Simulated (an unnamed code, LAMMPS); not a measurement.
**Which site? a vacancy of O in HfO2 at 9.10 g/cm^3 with crystalline order left by the classical run (78 atoms)**

Aim: make a vacancy of O at several sites of HfO2 at 9.10 g/cm^3 with crystalline order left by the classical run (78 atoms), relax each, and compare their energies.

Calculated with the unnamed code; Kohn-Sham DFT, PBE, PAW (set soft_2), plane waves.

### Step 1. Starting point

The cell holds 78 atoms: 26 Hf and 52 O. Its edges and angles: a = 9.997 Å, b = 9.997 Å, c = 9.997 Å, α = 90.0°, β = 90.0°, γ = 90.0°. It derives from HfO2. 78 atoms (26 Zr, 52 O) placed at random at 5.32 g/cm³, melted at 5000 K for 10 ps at fixed volume with the Morse and Coulomb pair potential with partial charges (Pedone, Malavasi, Menziani, Cormack and Segre, J. Phys. Chem. B 110, 11780 (2006)). Quenched from 5000 K to 300 K at 50 K/ps and fixed volume, held 5 ps, then minimised at fixed cell. Then Zr was replaced by Hf (the potential has no terms for the new elements, so the cell is a start for a DFT relaxation).

What the set-up can't give: The quench rate of 50 K/ps is orders of magnitude faster than experiment, which tends to freeze in extra defects. The network of bonds at the start is that of the classical potential that made the cell, and needn't be the one that DFT or experiment would give. Sampling is at Γ alone, for a cell whose shortest periodic width is 10 Å. Spin–orbit coupling is left out, which matters for the levels of the heavy elements.

### Step 2. Single point at the start

A single point comes first, to see the forces before anything moves.

input.yaml reads:

```yaml
crystal:
  lattice:
    - [9.9973, 0.0, 0.0]
    - [0.0, 9.9973, 0.0]
    - [0.0, 0.0, 9.9973]
  atoms:
    - { symbol: Hf, position: [0.71994, 0.8824, 0.60372] }
    - { symbol: Hf, position: [0.47519, 0.10565, 0.01052] }
    - { symbol: Hf, position: [0.82221, 0.1406, 0.89118] }
    - { symbol: Hf, position: [0.19289, 0.41794, 0.0973] }
    - { symbol: Hf, position: [0.6498, 0.65825, 0.30475] }
    - { symbol: Hf, position: [0.98617, 0.59399, 0.49686] }
    - { symbol: Hf, position: [0.01925, 0.7703, 0.80925] }
    - { symbol: Hf, position: [0.84814, 0.20492, 0.55117] }
    - { symbol: Hf, position: [0.35335, 0.73287, 0.05723] }
    - { symbol: Hf, position: [0.65923, 0.8163, 0.93884] }
    - { symbol: Hf, position: [0.35976, 0.80888, 0.68352] }
    - { symbol: Hf, position: [0.98608, 0.70685, 0.14778] }
    - { symbol: Hf, position: [0.5616, 0.436, 0.92295] }
    - { symbol: Hf, position: [0.11615, 0.02952, 0.09405] }
    - { symbol: Hf, position: [0.05277, 0.92197, 0.46572] }
    - { symbol: Hf, position: [0.78358, 0.99026, 0.23413] }
    - { symbol: Hf, position: [0.4789, 0.18174, 0.63701] }
    - { symbol: Hf, position: [0.519, 0.31399, 0.29317] }
    - { symbol: Hf, position: [0.64018, 0.496, 0.59722] }
    - { symbol: Hf, position: [0.26396, 0.47834, 0.76714] }
    - { symbol: Hf, position: [0.1757, 0.0972, 0.75693] }
    - { symbol: Hf, position: [0.18354, 0.25538, 0.3904] }
    - { symbol: Hf, position: [0.41744, 0.95775, 0.3474] }
    - { symbol: Hf, position: [0.91631, 0.45565, 0.848] }
    - { symbol: Hf, position: [0.31455, 0.60072, 0.4011] }
    - { symbol: Hf, position: [0.84908, 0.31835, 0.20021] }
    - { symbol: O, position: [0.27244, 0.27474, 0.70078] }
    - { symbol: O, position: [0.99532, 0.91509, 0.25118] }
    - { symbol: O, position: [0.45388, 0.11324, 0.21965] }
    - { symbol: O, position: [0.61602, 0.87467, 0.29339] }
    - { symbol: O, position: [0.78664, 0.80231, 0.11188] }
    - { symbol: O, position: [0.39068, 0.24026, 0.4535] }
    - { symbol: O, position: [0.30393, 0.61172, 0.6143] }
    - { symbol: O, position: [0.56009, 0.6386, 0.99236] }
    - { symbol: O, position: [0.99649, 0.45704, 0.16333] }
    - { symbol: O, position: [0.11079, 0.40024, 0.9028] }
    - { symbol: O, position: [0.721, 0.50768, 0.79359] }
    - { symbol: O, position: [0.6465, 0.28487, 0.56242] }
    - { symbol: O, position: [0.90494, 0.12332, 0.11565] }
    - { symbol: O, position: [0.46982, 0.89341, 0.98712] }
    - { symbol: O, position: [0.44332, 0.67348, 0.24076] }
    - { symbol: O, position: [0.9291, 0.78678, 0.57948] }
    - { symbol: O, position: [0.31794, 0.41196, 0.2673] }
    - { symbol: O, position: [0.27904, 0.70836, 0.85598] }
    - { symbol: O, position: [0.04734, 0.11111, 0.5852] }
    - { symbol: O, position: [0.83867, 0.9983, 0.44822] }
    - { symbol: O, position: [0.14473, 0.45534, 0.45688] }
    - { symbol: O, position: [0.76155, 0.06672, 0.70031] }
    - { symbol: O, position: [0.94166, 0.63022, 0.9534] }
    - { symbol: O, position: [0.07358, 0.84403, 0.00099] }
    - { symbol: O, position: [0.28394, 0.90296, 0.17483] }
    - { symbol: O, position: [0.68973, 0.45676, 0.24162] }
    - { symbol: O, position: [0.01765, 0.07172, 0.88577] }
    - { symbol: O, position: [0.82041, 0.83511, 0.81156] }
    - { symbol: O, position: [0.68307, 0.02943, 0.00337] }
    - { symbol: O, position: [0.96062, 0.25683, 0.37553] }
    - { symbol: O, position: [0.15834, 0.22221, 0.17955] }
    - { symbol: O, position: [0.70577, 0.18909, 0.28279] }
    - { symbol: O, position: [0.03795, 0.57672, 0.71181] }
    - { symbol: O, position: [0.51448, 0.50198, 0.42815] }
    - { symbol: O, position: [0.89534, 0.2801, 0.74475] }
    - { symbol: O, position: [0.47924, 0.45342, 0.72839] }
    - { symbol: O, position: [0.56486, 0.81097, 0.74088] }
    - { symbol: O, position: [0.55058, 0.0115, 0.52115] }
    - { symbol: O, position: [0.5467, 0.21321, 0.83846] }
    - { symbol: O, position: [0.21776, 0.03988, 0.4023] }
    - { symbol: O, position: [0.38002, 0.80151, 0.47453] }
    - { symbol: O, position: [0.12824, 0.723, 0.41092] }
    - { symbol: O, position: [0.52589, 0.30587, 0.07969] }
    - { symbol: O, position: [0.80217, 0.33324, 0.98677] }
    - { symbol: O, position: [0.87198, 0.65607, 0.32191] }
    - { symbol: O, position: [0.14953, 0.8843, 0.68737] }
    - { symbol: O, position: [0.83842, 0.45761, 0.53703] }
    - { symbol: O, position: [0.67388, 0.69181, 0.5159] }
    - { symbol: O, position: [0.3639, 0.02015, 0.70787] }
    - { symbol: O, position: [0.34949, 0.46687, 0.96246] }
    - { symbol: O, position: [0.27026, 0.10254, 0.95552] }
    - { symbol: O, position: [0.18804, 0.62823, 0.1349] }
kpoints:
  mp_grid: { grid: [1, 1, 1] }
hamiltonian:
  xc: pbe
scf:
  occupations: { method: fermi_dirac, width: 0.025 }
output:
  forces: true
```

Launch:

```sh
$ dft run input.yaml --threads 4 --pin off --max-ram 8192MiB --backend cpu --events-out ev --progress --plain --runs-dir out
```

Numbers of over 12 decimals in the logs are rounded to 6 here.

What it wrote:

```text
Engine: dft, x86_64-unknown-linux-gnu
Pseudopotentials: kind: paw
Pseudopotential: Hf, paw, valence charge 26, recommended cutoff 420 eV (normal), Hf.paw
Pseudopotential: O, paw, valence charge 6, recommended cutoff 420 eV (normal), O.paw
[... 5 lines on functional and potentials left out ...]
Crystal: 78 atoms, lattice volume = 999.190 Å³
Basis set: ecut = 420 eV, 19549 PW (Γ), exchange–correlation on 144×144×144 points (8 copies of the dense FFT grid, shifted against one another)
Bands: 572, of which v1, the nominal top of the filled ones, is band 494 counted from 1 (493 counted from 0)
Symmetry: 1 space group operations
Space group: P1 (ITA 1), of the structure as read, at distance tolerance 1.0e-4 Å
k-points: 1
[... 5 lines on functional and potentials left out ...]
Initial density: superposition of atomic densities (neutral atoms: chi_scale 0, normalization atom), corrected by the library's trained network
Initial wavefunctions: pseudopotential atomic-orbital guess
Functional: x = pbe(κ = 0.804, μ = 0.219515), c = pbe(β = 0.066725)
SCF iter   1: F=—  HF=-438390.860768 eV  |F-HF|=—  |Δ(HF+E_count)|=         —  Δρ=3.97e-3  dr2=1.74e-1  ethr=1.77e-3  ⟨swp⟩=4.0  Hψ=1706  notcnv=0  defer=15
preconditioner: auto → Resta (q_TF=auto, 2.723 Å⁻¹)  ε∞=5.4  [insulator: Δε(μ)=3.833 eV  Ē_g=17.077 eV  σ=0.025 eV  W_gap=1.00  n_scr=340 (ndim 8)  ℏωp=35.9 eV  f_vac=0.076  D(μ)=0.00/eV (n_scr^D=0)  ε∞_Penn≈5.4]
SCF iter   2: F=—  HF=-438390.846357 eV  |F-HF|=—  |Δ(HF+E_count)|=   1.44e-2  Δρ=1.91e-3  dr2=2.86e-2  ethr=1.76e-5  ⟨swp⟩=2.0  Hψ=1054  notcnv=0  defer=72
SCF iter   3: F=—  HF=-438390.847126 eV  |F-HF|=—  |Δ(HF+E_count)|=   7.69e-4  Δρ=8.70e-4  dr2=9.62e-3  ethr=2.89e-6  ⟨swp⟩=2.0  Hψ=840  notcnv=0  defer=72
SCF iter   4: F=—  HF=-438390.847670 eV  |F-HF|=—  |Δ(HF+E_count)|=   5.45e-4  Δρ=2.23e-4  dr2=6.06e-4  ethr=9.74e-7  ⟨swp⟩=2.0  Hψ=994  notcnv=0  defer=72
SCF iter   5: F=—  HF=-438390.847695 eV  |F-HF|=—  |Δ(HF+E_count)|=   2.47e-5  Δρ=1.23e-4  dr2=1.64e-4  ethr=6.13e-8  ⟨swp⟩=2.0  Hψ=994  notcnv=0  defer=72
SCF iter   6: F=—  HF=-438390.847695 eV  |F-HF|=—  |Δ(HF+E_count)|=   2.01e-7  Δρ=3.94e-5  dr2=2.01e-5  ethr=1.66e-8  ⟨swp⟩=2.0  Hψ=994  notcnv=0  defer=72
SCF iter   7: F=—  HF=-438390.849762 eV  |F-HF|=—  |Δ(HF+E_count)|=   2.07e-3  Δρ=2.88e-5  dr2=8.21e-6  ethr=2.04e-9  ⟨swp⟩=2.0  Hψ=1066  notcnv=0  defer=72
SCF iter   8: F=—  HF=-438390.849763 eV  |F-HF|=—  |Δ(HF+E_count)|=   1.26e-6  Δρ=9.47e-6  dr2=1.05e-6  ethr=8.31e-10  ⟨swp⟩=2.0  Hψ=890  notcnv=0  defer=72
SCF iter   9: F=—  HF=-438390.849764 eV  |F-HF|=—  |Δ(HF+E_count)|=   6.73e-7  Δρ=3.16e-6  dr2=1.36e-7  ethr=1.06e-10  ⟨swp⟩=2.0  Hψ=994  notcnv=0  defer=72
SCF iter  10: F=-438390.849764 eV  HF=-438390.849764 eV  |F-HF|=3.84e-8  |Δ(HF+E_count)|=   1.35e-7  Δρ=2.35e-6  dr2=5.86e-8  ethr=1.01e-11  ⟨swp⟩=4.0  Hψ=1872  notcnv=0
SCF 1 converged in 10 iterations: F = -438390.849764 eV  dr2 = 5.86e-8
  greatest PAW one-centre occupation: 0.999 electrons in one spin orbital (limit 2), on the Hf atom at site 23 (counted from 0), in its partial waves of l = 0
SCF converged after 10 iterations
Free energy (F): -438390.849764 eV
Harris-Foulkes:  -438390.849764 eV  (|F-HF|=3.84e-8)
Internal energy: -438390.849764 eV  (E = F + TS)
E sigma→0 (E₀):  -438390.849764 eV
Fermi energy:    14.361241 eV
--- Per-component energies (eV) ---
  E_band       = -1930.545097
  E_kinetic    = 19887.206690
  E_local      = -166693.875370  (includes V_loc(G=0)·N_el)
  E_nonlocal   = -29845.577647
  E_hartree    = 75600.994968
  E_xc         = -11587.624965
  E_vxc        = -11750.469025  (∫ρ·V_xc dr)
  E_paw        = -188285.318354  (= ΣΔE_a)
  E_vpaw       = 35270.076034  (= ΣTr[D̂ρ^β])
  E_aug_tail   = 0.127627  (compensation charges beyond the density's cutoff)
  E_ewald      = -137466.782713
  E_smearing   = -0.000000  (= −TS)
  E_closure    = 0.000000  (closes the sum)
  Σ components = -438390.849764   (vs F -438390.849764, Δ=0.00e0)
--- Forces (eV/Å), atoms counted from 1 ---
  atom   1  Hf    -0.15780715     0.26041019     0.59013357
  atom   2  Hf    -0.29418340     0.19743412    -0.28123390
  atom   3  Hf     0.76782356     0.05903063    -0.19139300
  atom   4  Hf    -0.98606208     0.34349169    -0.13724816
  atom   5  Hf     0.30940306    -0.08004409     0.87204311
  atom   6  Hf    -0.40629318    -0.22744695    -0.21557924
  atom   7  Hf    -0.86874812    -0.04233452     0.24426506
  atom   8  Hf     0.39530954     0.51432819     0.39421078
  atom   9  Hf     0.20304043     0.37403682     0.18501357
  atom  10  Hf    -0.47930495    -0.41441275     0.41406143
  atom  11  Hf     0.28456323    -0.15483317     0.29330192
  atom  12  Hf    -0.41433061    -0.60777369    -0.33359541
  atom  13  Hf    -0.27683528     0.22203651    -0.33500813
  atom  14  Hf     0.21500102    -0.22820888    -0.50620339
[...]
atom  77  O      0.00355009    -0.31038109     0.37195666
  atom  78  O     -0.07210267    -0.10278667     0.09238488
  max |Σ_I F_I| component: 1.63e-5 eV/Å
```

It took 38 s on 4 threads of AMD EPYC (Zen 3), shared host; peak memory 1.7 GiB; 2.1 min of CPU time.

The r.m.s. force at the start is 0.30 eV/Å.

### Step 3. Relaxation

The atoms are relaxed in the fixed cell, aiming at the force tolerance of the input.

input.yaml reads:

```yaml
crystal:
  lattice:
    - [9.9973, 0.0, 0.0]
    - [0.0, 9.9973, 0.0]
    - [0.0, 0.0, 9.9973]
  atoms:
    [... the 78 atom lines of step 2 ...]
kpoints:
  mp_grid: { grid: [1, 1, 1] }
hamiltonian:
  xc: pbe
scf:
  occupations: { method: fermi_dirac, width: 0.025 }
output:
  forces: true
relax:
  f_tol: 0.05
  max_steps: 150
```

What it wrote:

```text
[...]
Crystal: 78 atoms, lattice volume = 999.190 Å³
Basis set: ecut = 420 eV, 19549 PW (Γ), exchange–correlation on 144×144×144 points (8 copies of the dense FFT grid, shifted against one another)
Bands: 593, of which v1, the nominal top of the filled ones, is band 494 counted from 1 (493 counted from 0)
Symmetry: 1 space group operations
[...]
k-points: 1
[...]
SCF iter   1: F=—  HF=-438390.856967 eV  |F-HF|=—  |Δ(HF+E_count)|=         —  Δρ=4.00e-3  dr2=1.76e-1  ethr=1.77e-3  ⟨swp⟩=5.0  Hψ=1739  notcnv=0  defer=29
[...]
SCF iter   6: F=-438390.849757 eV  HF=-438390.849748 eV  |F-HF|=8.95e-6  |Δ(HF+E_count)|=   4.10e-6  Δρ=4.04e-5  dr2=2.31e-5  ethr=6.33e-9  ⟨swp⟩=3.0  Hψ=2093  notcnv=0
SCF 1 converged in 6 iterations: F = -438390.849757 eV  dr2 = 2.31e-5
[...]
relax step   1: F+E_penalty+E_count = -438390.84975737 eV  Δ(F+E_penalty+E_count) = +0.000e0 eV  max|allowed force component| = 9.869e-1 eV/Å  Δτ_max = 0.0000 Å  (6 SCF iters, dr2 threshold 6.25e-5 eV, accepted)
[...]
relax step   2: F+E_penalty+E_count = -438391.38117077 eV  Δ(F+E_penalty+E_count) = -5.314e-1 eV  max|allowed force component| = 5.687e-1 eV/Å  Δτ_max = 0.0836 Å  (6 SCF iters, dr2 threshold 6.09e-5 eV, accepted)
[...]
relax step   3: F+E_penalty+E_count = -438391.93784579 eV  Δ(F+E_penalty+E_count) = -5.567e-1 eV  max|allowed force component| = 1.898e-1 eV/Å  Δτ_max = 0.2000 Å  (7 SCF iters, dr2 threshold 2.02e-5 eV, accepted)
relax step   4: F+E_penalty+E_count = -438392.06959558 eV  Δ(F+E_penalty+E_count) = -1.317e-1 eV  max|allowed force component| = 2.395e-1 eV/Å  Δτ_max = 0.2000 Å  (7 SCF iters, dr2 threshold 4.01e-6 eV, accepted)
relax step   5: F+E_penalty+E_count = -438392.18721784 eV  Δ(F+E_penalty+E_count) = -1.176e-1 eV  max|allowed force component| = 1.133e-1 eV/Å  Δτ_max = 0.2000 Å  (8 SCF iters, dr2 threshold 6.39e-6 eV, accepted)
relax step   6: F+E_penalty+E_count = -438392.20484865 eV  Δ(F+E_penalty+E_count) = -1.763e-2 eV  max|allowed force component| = 1.200e-1 eV/Å  Δτ_max = 0.2000 Å  (8 SCF iters, dr2 threshold 2.87e-6 eV, accepted)
relax step   7: F+E_penalty+E_count = -438392.22050164 eV  Δ(F+E_penalty+E_count) = -1.565e-2 eV  max|allowed force component| = 6.175e-2 eV/Å  Δτ_max = 0.1152 Å  (7 SCF iters, dr2 threshold 3.22e-6 eV, accepted)
relax step   8: F+E_penalty+E_count = -438392.22017589 eV  Δ(F+E_penalty+E_count) = +3.257e-4 eV  max|allowed force component| = 1.112e-1 eV/Å  Δτ_max = 0.0246 Å  (7 SCF iters, rejected (line search))
[...]
relax step   9: F+E_penalty+E_count = -438392.22357022 eV  Δ(F+E_penalty+E_count) = -3.069e-3 eV  max|allowed force component| = 3.786e-2 eV/Å  Δτ_max = 0.0120 Å  (7 SCF iters, accepted)
SCF converged after 7 iterations
Free energy (F): -438392.223570 eV
[...]
Internal energy: -438392.223570 eV  (E = F + TS)
E sigma→0 (E₀):  -438392.223570 eV
Fermi energy:    14.351534 eV
[...]
--- Forces (eV/Å), atoms counted from 1 ---
  atom   1  Hf    -0.00602009    -0.00024097     0.00111853
  atom   2  Hf    -0.01730112    -0.00277436    -0.00814111
  atom   3  Hf     0.00479251     0.00810908    -0.00414995
  atom   4  Hf     0.00827542     0.00083297     0.00182849
  atom   5  Hf     0.00245232     0.00139156    -0.00054616
  atom   6  Hf    -0.00660634     0.01739684    -0.01006826
  atom   7  Hf     0.01130677     0.01187889     0.00765838
  atom   8  Hf    -0.00406893    -0.01462300     0.01054990
  atom   9  Hf     0.00188413    -0.00000084     0.00456533
  atom  10  Hf    -0.00802685    -0.00506407     0.00320085
  atom  11  Hf    -0.00455764     0.00213325     0.00280397
  atom  12  Hf     0.00185993     0.01085284    -0.00023275
  atom  13  Hf    -0.00329784     0.00825558    -0.00401591
  atom  14  Hf     0.01547461    -0.01721893     0.00642438
[...]
atom  77  O     -0.00093615     0.00219383     0.00465753
  atom  78  O     -0.00573738    -0.00866956    -0.00323155
  max |Σ_I F_I| component: 7.72e-5 eV/Å
--- Relaxed structure (9 steps of the walk, 8 accepted, 0 SCFs on fresh bases) ---
  F+E_penalty+E_count = -438392.22357022 eV   max|allowed force component| = 3.786e-2 eV/Å
  atoms:
    - { symbol: Hf, position: [0.721110, 0.890041, 0.613523] }
    - { symbol: Hf, position: [0.473960, 0.098138, 0.013437] }
    - { symbol: Hf, position: [0.825946, 0.140037, 0.897394] }
    - { symbol: Hf, position: [0.187991, 0.419385, 0.090551] }
[...]
- { symbol: O, position: [0.181375, 0.624382, 0.128962] }
```

Elapsed: 4.2 min, on 4 threads; peak memory 1.8 GiB.

The relaxation converged after 9 steps, 1.37 eV below its start, with a largest force component of 0.038 eV/Å.

### Step 4. Single point at the relaxed geometry

One more single point at the end of the walk gives the fuller output and checks the residual forces.

input.yaml reads:

```yaml
crystal:
  lattice:
    - [9.9973, 0.0, 0.0]
    - [0.0, 9.9973, 0.0]
    - [0.0, 0.0, 9.9973]
  atoms:
    - { symbol: Hf, position: [0.72111, 0.89004, 0.61352] }
    - { symbol: Hf, position: [0.47396, 0.09814, 0.01344] }
    - { symbol: Hf, position: [0.82595, 0.14004, 0.89739] }
    - { symbol: Hf, position: [0.18799, 0.41938, 0.09055] }
    - { symbol: Hf, position: [0.65339, 0.66714, 0.30652] }
    - { symbol: Hf, position: [0.98803, 0.59916, 0.49368] }
    [... 66 atom lines left out ...]
    - { symbol: O, position: [0.84738, 0.45132, 0.53898] }
    - { symbol: O, position: [0.68039, 0.68884, 0.50902] }
    - { symbol: O, position: [0.36067, 0.02805, 0.69135] }
    - { symbol: O, position: [0.35681, 0.44937, 0.95956] }
    - { symbol: O, position: [0.27348, 0.09568, 0.95306] }
    - { symbol: O, position: [0.18137, 0.62438, 0.12896] }
kpoints:
  mp_grid: { grid: [1, 1, 1] }
hamiltonian:
  xc: pbe
scf:
  occupations: { method: fermi_dirac, width: 0.025 }
output:
  forces: true
  stress: true
  populations: true
  dos:
    method: { smearing: { sigma: 0.08 } }
    de: 0.1
    projected: { site_lists: { Hf: [Hf], O: [O] } }
  eigenvalues: true
  write_density: true
  write_potential: true
  volumetric_format: npy
```

What it wrote:

```text
[...]
Crystal: 78 atoms, lattice volume = 999.190 Å³
Basis set: ecut = 420 eV, 19549 PW (Γ), exchange–correlation on 144×144×144 points (8 copies of the dense FFT grid, shifted against one another)
Bands: 593, of which v1, the nominal top of the filled ones, is band 494 counted from 1 (493 counted from 0)
Symmetry: 1 space group operations
[...]
k-points: 1
[...]
SCF iter   1: F=—  HF=-438392.223534 eV  |F-HF|=—  |Δ(HF+E_count)|=         —  Δρ=3.77e-3  dr2=1.51e-1  ethr=1.77e-3  ⟨swp⟩=5.0  Hψ=1741  notcnv=0  defer=33
[...]
SCF iter  10: F=-438392.223576 eV  HF=-438392.223576 eV  |F-HF|=3.03e-8  |Δ(HF+E_count)|=   1.63e-7  Δρ=2.18e-6  dr2=4.98e-8  ethr=1.01e-11  ⟨swp⟩=14.0  Hψ=4525  notcnv=0
SCF 1 converged in 10 iterations: F = -438392.223576 eV  dr2 = 4.98e-8
[...]
SCF converged after 10 iterations
Free energy (F): -438392.223576 eV
[...]
Internal energy: -438392.223576 eV  (E = F + TS)
E sigma→0 (E₀):  -438392.223576 eV
Fermi energy:    14.351522 eV
[...]
--- Forces (eV/Å), atoms counted from 1 ---
  atom   1  Hf    -0.00562610    -0.00065986     0.00192032
  atom   2  Hf    -0.01658020    -0.00307842    -0.00922050
  atom   3  Hf     0.00347394     0.00718571    -0.00358790
  atom   4  Hf     0.00861572     0.00138201     0.00202895
  atom   5  Hf     0.00354099     0.00107289    -0.00050550
  atom   6  Hf    -0.00763695     0.01768219    -0.01033944
  atom   7  Hf     0.01119916     0.01289303     0.00772931
  atom   8  Hf    -0.00416516    -0.01437014     0.01192370
  atom   9  Hf     0.00185998     0.00023335     0.00380571
  atom  10  Hf    -0.00791516    -0.00379742     0.00360067
  atom  11  Hf    -0.00493089     0.00315616     0.00293274
  atom  12  Hf     0.00162171     0.01136559     0.00011653
  atom  13  Hf    -0.00279483     0.00747479    -0.00418645
  atom  14  Hf     0.01533396    -0.01800635     0.00568004
[...]
atom  77  O     -0.00181792     0.00226903     0.00477933
  atom  78  O     -0.00497773    -0.00882546    -0.00327407
  max |Σ_I F_I| component: 3.55e-5 eV/Å
--- Stress (GPa, compression-positive) ---
       -9.680252       1.972423       1.077879
        1.972423     -11.172274      -0.980554
        1.077879      -0.980554      -8.007430
  P = ⅓ Tr σ = -9.6200 GPa (-96.200 kbar)
--- Band table (eV) ---
[...]
--- Löwdin populations: 78 sites ---
  site symbol       q [e]
     0     Hf     24.4891
     1     Hf     24.5011
     2     Hf     24.5170
[...]
77      O      6.6846
  spilling = 0.002671 (of n_electrons = 988.000000)
```

It took 56 s on 4 threads; peak memory 1.8 GiB; 3.3 min of CPU time.

Read from the output:

* free energy: -438392.2236 eV
* free energy per atom: -5620.4131 eV/atom
* SCF cycles: 10
* pressure: -9.62 GPa
* r.m.s. force component: 0.00806 eV/Å
* longest force: 0.04561 eV/Å
* Fermi energy: 14.35 eV
* gap (highest filled to lowest empty level): 4.038 eV
* spilling of the projection: 0.002671

[end of part 1 of 2]

[Logs are printed without paths, hosts, clocks, repeated set-up lines and the standing remarks that a program may print on its own settings, such as how far it seeks lower states.]

[Hosts, paths, dates, database ids (printed as entryN), source tags and the programs' standing remarks are cut or masked in the printed files.]
